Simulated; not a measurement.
# N_i (7-fold void) in Be3N2 (P6_3/mmc): charge-transition levels and formation energies, part 2 of 2

Aim: at which Fermi levels does N_i (7-fold void) in Be3N2 (P6_3/mmc) change its charge? The model is a cell of 120 host atoms with 1 N put in.

Place-levels on PBEsol runs: charge-transition levels and formation energies with image-charge correction and potential alignment at the atomic sites.

So far. Step 3 (place-levels, PBEsol): Under PBEsol the gap is 3.25 eV, (+1/0) 0.37, (0/−1) 0.82, (−1/−2) 5.27 (outside the gap), (−2/−3) 2.32 eV.

### 3. place-levels, PBEsol (continued)

Levels between the charges placed, in eV above the valence top:

```tsv
	gap (eV)	(+1/0)	(0/−1)	(−1/−2)	(−2/−3)
PBEsol	3.25	0.37	0.82	5.27	2.32
```

Corrections by state:

```tsv
charge	moment (μB)	image terms and alignment (eV)	band filling (eV)	ε used	over the lowest of its charge, as the program ranks them, band filling apart (eV)
+1	0.0	0.195	-	principal values (11.71, 11.71, 32.82)	0.000
0	1.0	0.000	-	-	0.000
−1	0.0	0.034	-	principal values (11.71, 11.71, 32.82)	0.000
−2	1.0	0.566	-	principal values (11.71, 11.71, 32.82)	0.000
−3	0.0	0.853	-	principal values (11.71, 11.71, 32.82)	0.000
+1	2.0	0.205	-	principal values (11.71, 11.71, 32.82)	0.139
−1	2.0	0.100	-	principal values (11.71, 11.71, 32.82)	4.366
−3	2.0	0.659	-	principal values (11.71, 11.71, 32.82)	1.751
```

The charged structures listed were also run neutral, and place-levels reads from each pair, by the potential or the spins, how wide the charge is by which they differ; that can be the carrier of either run.

```tsv
charge	rms radius (Å)	spread where it is widest against the cell (Å)	wide from (Å)	reading
+1	1.9	1.14	1.47	narrow
−1	2.7	1.52	1.47	wide
−2	3.5	2.23	1.68	wide
−3	3.4	1.93	1.47	wide
```

The neutral runs of these pairs need not share the spin of the lowest neutral state, and very wide values only mean spread over the cell.

From the program's caveats on the states, each cut to its opening words:

- charge +1: its displacements don't fall off away from the defect: farther atoms stand 0.029 Å off the host's places
- charge 0 (1 μB): the far atoms show a dipole or second moment of the defect's charge, for which the correction takes or leaves out 0.543 eV: further moments aren't read, and [...]
- charge 0 (1 μB): its displacements don't fall off away from the defect: farther atoms stand 0.015 Å off the host's places
- charge −1: it parts from the run at its places by a charge that spreads by about 1.5 Å along one vector (1.5 Å or more is wide), by its potential at epsilon [4.54, 4.54, [...]
- charge −1: the far atoms show a dipole or second moment of the defect's charge, for which the correction takes or leaves out 0.641 eV: further moments aren't read, and [...]
- charge −1: its displacements don't fall off away from the defect: farther atoms stand 0.018 Å off the host's places
- charge −2 (1 μB): it parts from the run at its places by a charge that spreads by about 2.2 Å along one vector (1.7 Å or more is wide), by its potential at epsilon [4.54, 4.54, [...]
- charge −2 (1 μB): the far atoms show a dipole or second moment of the defect's charge, for which the correction takes or leaves out 1.89 eV: further moments aren't read, and the [...]
- charge −3: it parts from the run at its places by a charge that spreads by about 1.9 Å along one vector (1.5 Å or more is wide), by the spins about the atoms, where the [...]
- charge −3: the far atoms show a dipole or second moment of the defect's charge, for which the correction takes or leaves out 1.704 eV: further moments aren't read, and [...]
- charge −3: its displacements don't fall off away from the defect: farther atoms stand 0.03 Å off the host's places
- charge +1 (2 μB): its displacements don't fall off away from the defect: farther atoms stand 0.014 Å off the host's places
- charge −1 (2 μB): the far atoms show a dipole or second moment of the defect's charge, for which the correction takes or leaves out 2.562 eV: further moments aren't read, and [...]
- charge −1 (2 μB): its displacements don't fall off away from the defect: farther atoms stand 0.037 Å off the host's places

The host's formation energy from the elements is -1.122 eV per atom; it sets how far the chemical potentials can move.

Limit set by the element alone; other compounds of these elements are not counted. Chemical potentials from the elements' reference states: Be 0.00 eV, N -2.81 eV. Formation energy by charge state (Be-rich; gap 3.25 eV):

```tsv
charge	at valence top (eV)	at conduction bottom (eV)	correction included (eV)
+1	6.18	9.43	0.20
0	6.55	6.55	0.00
−1	7.37	4.12	0.03
−2	12.64	6.14	0.57
−3	14.96	5.22	0.85
```

```tsv
Fermi level (eV)	lowest formation energy (eV)
0.00	6.18
0.29	6.47
0.59	6.55
0.88	6.49
1.18	6.19
1.47	5.90
1.77	5.60
2.07	5.30
2.36	5.01
2.66	4.71
2.95	4.42
3.25	4.12
```

Limit set by the element alone; other compounds of these elements are not counted. Chemical potentials from the elements' reference states: N 0.00 eV, Be -1.87 eV. Formation energies (N-rich), with the Fermi level at the valence top and at the conduction bottom (gap 3.25 eV):

```tsv
charge	at valence top (eV)	at conduction bottom (eV)	correction included (eV)
+1	3.37	6.62	0.20
0	3.75	3.75	0.00
−1	4.56	1.32	0.03
−2	9.83	3.34	0.57
−3	12.16	2.42	0.85
```

```json
{"Fermi level (eV)": "0.00", "lowest formation energy (eV)": "3.37"}
{"Fermi level (eV)": "0.29", "lowest formation energy (eV)": "3.67"}
{"Fermi level (eV)": "0.59", "lowest formation energy (eV)": "3.75"}
{"Fermi level (eV)": "0.88", "lowest formation energy (eV)": "3.68"}
{"Fermi level (eV)": "1.18", "lowest formation energy (eV)": "3.39"}
{"Fermi level (eV)": "1.47", "lowest formation energy (eV)": "3.09"}
{"Fermi level (eV)": "1.77", "lowest formation energy (eV)": "2.79"}
{"Fermi level (eV)": "2.07", "lowest formation energy (eV)": "2.50"}
{"Fermi level (eV)": "2.36", "lowest formation energy (eV)": "2.20"}
{"Fermi level (eV)": "2.66", "lowest formation energy (eV)": "1.91"}
{"Fermi level (eV)": "2.95", "lowest formation energy (eV)": "1.61"}
{"Fermi level (eV)": "3.25", "lowest formation energy (eV)": "1.32"}
```

### 4. place-levels, r2SCAN

r2SCAN on the same structure is run to see how far the result rests on the functional, though not on the errors that semilocal functionals share; the sampling changes too, to one point at (¼, ¼, ¼), so differences hold both changes.

File qm3.r2scan/input.yaml:

```yaml
crystal:
  checkpoint: "../qm3.relax.run"
  host: checkpoint
total_charge: -3
basis:
  ecutwfc: 500
  xc_grid: 2
hamiltonian:
  xc: r2scan
kpoints:
  mp_grid: { grid: [1, 1, 1], shift: [0.25, 0.25, 0.25] }
scf:
  occupations: { method: fermi_dirac, width: 0.01 }
  max_iter: 60
output:
  forces: true
  eigenvalues: true
  charged_corrections:
    epsilon: [4.54, 4.54, 5.47]
    static_epsilon: [11.71, 11.71, 32.82]
    defect_position: [0.5, 0.666667, 0.09025]
checkpoint:
  write: "../qm3.r2scan.run"
  compress: false
  write_wavefunctions: false
  write_every: 100000
```

The job ended after 30 s (4 threads of Arm Neoverse V2, shared host; peak memory 2.1 GiB; 1.9 min of CPU time).

File levels.r2scan.yaml:

```yaml
host:
  run: host.r2scan.run
  levels_from: { run: edges.r2scan.run }
states: [qm3.r2scan.run, qm3_M2.r2scan.run, qm2_M1.r2scan.run, qm1.r2scan.run, qm1_M2.r2scan.run, q0_M1.r2scan.run, qp1.r2scan.run, qp1_M2.r2scan.run]
geometry_from:
  qm3.r2scan.run: qm3.relax.run
  qm3_M2.r2scan.run: qm3_M2.relax.run
  qm2_M1.r2scan.run: qm2_M1.relax.run
  qm1.r2scan.run: qm1.relax_smeared.run
  qm1_M2.r2scan.run: qm1_M2.relax.run
  q0_M1.r2scan.run: q0_M1.relax.run
  qp1.r2scan.run: qp1.relax.run
  qp1_M2.r2scan.run: qp1_M2.relax.run
  host.r2scan.run: host.relax.run
chemical_potentials:
  "N":
    energy: -384.812052
    dataset: "<sha256 of the dataset>"
```

Run with:

```bash
$ dft place-levels levels.r2scan.yaml -- --threads 4 --pin off --max-ram 7536MiB
```

The job ended after 0.63 s (4 threads).

Under r2SCAN the gap is 4.03 eV, (+1/0) 0.46, (0/−1) 1.04, (−1/−2) 5.58 (outside the gap), (−2/−3) 2.58 eV; the stage before (PBEsol, at other k-points) gave a gap of 3.25 eV and levels within 0.31 eV of these.

### 5. A changed set-up

The levels are placed again with one choice changed, to see how much they rest on it.

levels.try0.yaml is levels.point.yaml with these lines changed:

```diff
-static_epsilon: [11.71, 11.71, 32.82]
+static_epsilon: [4.54, 4.54, 5.47]
```

Run with:

```bash
$ dft place-levels levels.try0.yaml -- --threads 4 --pin off --max-ram 7536MiB
```

It took 1.3 s on 4 threads of Arm Neoverse V2, shared host.

The change: the electronic dielectric constant for relaxed ions.

Levels in eV above the valence top; the changed ones are not the defect's:

```tsv
	gap (eV)	(+1/0)	(0/−1)	(−1/−2)	(−2/−3)
changed	3.25	0.16	1.03	5.64	3.66
as set up	3.25	0.37	0.82	5.27	2.32
```

The largest shift is 1.34 eV.

### 6. The ladder

Levels between neighbouring charges, in eV above each run's own valence top:

```tsv
	gap (eV)	(+1/0)	(0/−1)	(−1/−2)	(−2/−3)	CPU time a state at this stage (restarts are quicker than cold starts)
PBEsol, 2×2×2 shifted mesh	3.25	0.37	0.82	5.27	2.32	11 min
r2SCAN on PBEsol structures, (¼, ¼, ¼)	4.03	0.46	1.04	5.58	2.58	4.2 min
```

### 7. Summary of results

```yaml
gap_of_the_host: 3.25 eV (PBEsol)
level_plus_1_over_0: 0.37 eV above the valence top
level_0_minus_1: 0.82 eV above the valence top
level_minus_1_minus_2: 5.27 eV above the valence top, past the conduction bottom, not a change between lowest states
level_minus_2_minus_3: 2.32 eV above the valence top, not a change between lowest states
lowest_of_the_charges_placed_just_above_the_valence_top_0p02_ev: +1
lowest_of_the_charges_placed_just_below_the_conduction_bottom_0p02_ev: −1
lowest_formation_energy_at_mid_gap_of_the_charges_run_be_rich: 5.75 eV
lowest_formation_energy_at_mid_gap_of_the_charges_run_n_rich: 2.94 eV
```

In words: Of the charges placed (−3, −2, −1, 0 and +1), the lowest changes at 0.37 eV (+1/0) and 0.82 eV (0/−1) above the valence top, in a gap of 3.25 eV. Charges above +1 were not placed, so these runs say nothing of levels that involve them. States placed: +1 at 0 μB and 2 μB; 0 at 1 μB; −1 at 0 μB and 2 μB; −2 at 1 μB; −3 at 0 μB and 2 μB. Other spin states or structures, where not listed, weren't placed. At charge −1, 0 and +1 the atom put in ends up to 1.2 Å from its starting place, so the name tells the start alone and the levels can join different sites. Limits: PBEsol makes the gap too small and tends to spread out bound carriers; where a gas molecule sets a chemical potential or the host's formation energy, its binding is uncorrected; force components of up to 0.13 eV/Å remain in a run at the final settings.

[Logs are printed without paths, hosts, clocks, repeated set-up lines and the standing remarks that a program may print on its own settings, such as how far it seeks lower states.]

[Hosts, paths, dates, database ids (printed as entryN), source tags and the programs' standing remarks are cut or masked in the printed files.]

[Where a table of states has a column of steps, it counts the stored structures, which are thinned; the runs took as many ionic steps or more.]

[A defect's name tells the site on which it was built; relaxed atoms can leave that site.]

[For some hosts the program warned that the k-mesh of the response run may be too coarse for force constants and the static dielectric constant; such warnings are not shown here.]
